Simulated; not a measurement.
## Bi2Te2Se (R-3m): spin-orbit coupling beyond the local functionals

Wanted: gaps of Bi2Te2Se (R-3m) with and without spin-orbit coupling, with cost.

Calculated with an electronic-structure code; density functionals with and without spin-orbit coupling, plane waves, PAW.

**What was measured.**

- Gap 285 meV: optical gap from Tauc-Lorentz fit to transmission; infrared transmission; 295 K; bulk crystal (cleaved flakes of floating-zone crystal, about 0.8-9 um thick) (“Optical properties of Bi2Te2Se at ambient and high pressure”, 2012, arxiv:1209.3593).

- Gap 300 meV: optical gap edge estimated from in-plane optical conductivity; infrared reflectance with Kramers-Kronig analysis; 295 K; bulk crystal (freshly cleaved floating-zone single crystal) (“Optical properties of Bi2Te2Se at ambient and high pressure”, 2012, arxiv:1209.3593).

- Gap 0.26 eV: direct optical gap at x=1, from extrapolated squared Kubelka-Munk function; diffuse reflectance FT-IR; 300 K; powder (finely ground melt-grown ingot, not fully ordered on the chalcogen sites) (“Two Band Model Interpretation of the p to n Transition in Ternary Tetradymite Topological Insulators”, 2015, arxiv:1506.05524).

This is a report of a sequence of runs, with most program output left out.

## 1. Set-up

The structure is trigonal, space group R-3m (No. 166). The conventional cell has a = 4.293 Å, b = 4.293 Å, c = 29.995 Å, α = 90.00°, β = 90.00°, γ = 120.00°. Bi has 3 Te at 3.03 Å and 3 Se at 3.08 Å nearest. Nearest to Te lie 3 Bi at 3.03 Å. Nearest to Se lie 6 Bi at 3.08 Å. Farther neighbours and most contacts between anions are not listed.

Geometry: measured lattice cell, ions relaxed with r2SCAN; the structure entry is the Materials Project's. The runs that relaxed it are not among those shown. Spin-orbit coupling is left out unless a step names it. The default PAW set here is soft_2. Its files were made with PBE.

## 2. HSE06, 4×4×4 mesh

This step: DFT, HSE06, plane waves, PAW.

input.yaml

```yaml
crystal:
  lattice:
    - [2.1467, 1.239398, 9.998467]
    - [-2.1467, 1.239398, 9.998467]
    - [0.0, -2.478796, 9.998467]
  atoms:
    - { symbol: Bi, position: [0.6057406909, 0.6057406909, 0.6057406909] }
    - { symbol: Bi, position: [0.3942593091, 0.3942593091, 0.3942593091] }
    - { symbol: Te, position: [0.214151186, 0.214151186, 0.214151186] }
    - { symbol: Te, position: [0.785848814, 0.785848814, 0.785848814] }
    - { symbol: Se, position: [0.0, 0.0, 0.0] }
kpoints:
  mp_grid: { grid: [4, 4, 4] }
  band_path:
    path:
      - [0.0, 0.0, 0.0]
      - [0.5, 0.5, 0.5]
      - [0.82308946, 0.17691054, 0.5]
      - [0.49999998, -0.1769105, 0.17691052]
      - [0.49999999, 2.0e-08, -1.0e-08]
      - [0.33845524, -0.33845524, 0.0]
      - [0.66154472, 2.0e-08, 0.33845526]
      - [0.49999998, 1.0e-08, 0.50000001]
    npoints: 1
hamiltonian:
  xc: hse06
scf:
  occupations: { method: fixed }
  n_extra_bands: 5
output:
  eigenvalues: true
```

Command:

```sh
dft run input.yaml --threads 3 --pin off --max-ram 92160MiB --backend cuda --events-out ev --progress --plain --runs-dir out --devices 1 --max-vram 13GiB
```

Elapsed: 44 s, on 1 × NVIDIA H100 80GB HBM3 (shared by 6 runs) with 3 threads of AMD EPYC 7R13 (Zen 3), shared host; peak memory 1.8 GiB.

This step gave:

```
gap                     : 0.4759 eV
valence top at          : Γ
conduction bottom at    : Γ
least direct gap        : 0.4759 eV
exact-exchange fraction : 0.25
```

The gap is direct, at Γ.

## 3. HSE06+SOC, 4×4×4 mesh

The many-body steps leave out spin-orbit coupling, so its effect is taken from a two-component run, with twice the bands.

This step: DFT, HSE06 with spin-orbit coupling, plane waves, PAW.

Edit input.yaml of step 2 so:

```diff
@@ -27,5 +27,12 @@
 scf:
-  occupations: { method: fixed }
-  n_extra_bands: 5
+  occupations: { method: fermi_dirac, width: 0.02 }
+  n_extra_bands: 10
+magnetization:
+  noncollinear: true
+  spin_orbit: true
 output:
   eigenvalues: true
+  write_density: true
+  write_potential: true
+  elf: true
+  volumetric_format: npy
```

Run time: 3.2 min. Hardware: 1 × NVIDIA H100 80GB HBM3 (shared by 6 runs) with 3 threads; peak memory 3.2 GiB.

This step gave:

* gap: 0.4556 eV
* valence top at: k = (0.250, 0.250, -0.500)
* conduction bottom at: k = (0.250, 0.250, 0.250)
* least direct gap: 0.5185 eV
* exact-exchange fraction: 0.25

The gap stands −0.02 eV against HSE06, and the valence top moves to (0.250, 0.250, -0.500), and the conduction bottom moves to (0.250, 0.250, 0.250).

## 4. Together

Times are wall times on 1 × NVIDIA H100 80GB HBM3 (shared by 6 runs) with 3 threads of AMD EPYC 7R13 (Zen 3), shared host, good to a factor of about two.

| level | gap (eV) | with coupling (eV) | change (eV) | time | with coupling |
| --- | --- | --- | --- | --- | --- |
| HSE06 | 0.48 | 0.46 | −0.02 | 44 s | 3.2 min |

## 5. Results

```
HSE06     : 0.48 eV
HSE06+SOC : 0.46 eV
```

Spin-orbit coupling changes the gap by −0.02 eV and the least direct gap by +0.04 eV. Against experiment, by HSE06+SOC: the gap of 0.46 eV lies +0.17 eV from the measured 285 meV (optical, 295 K, 2012); the gap of 0.46 eV lies +0.16 eV from the measured 300 meV (optical, 295 K, 2012); the direct gap of 0.52 eV lies +0.26 eV from the measured 0.26 eV (direct, 300 K, 2015). An exciton line or allowed optical edge lies below the quasiparticle gap by the binding energy; a forbidden edge can push the onset above it. The lattice is static and excitons are left out.

[Paths, hosts, dates, memory and timing lines, banners, echoed tables and standing remarks are left out of the program output.]

[Logs are printed without paths, hosts, clocks, repeated set-up lines and the standing remarks that a program may print on its own settings, such as how far it seeks lower states.]

[Runs of the session that timed out or met a known fault of the program may be left out.]

[Cells called generated may have been cut or substituted from an entry of the Crystallography Open Database or the Materials Project.]

[Hosts, paths, dates, database ids (printed as entryN), source tags and the programs' standing remarks are cut or masked in the printed files.]
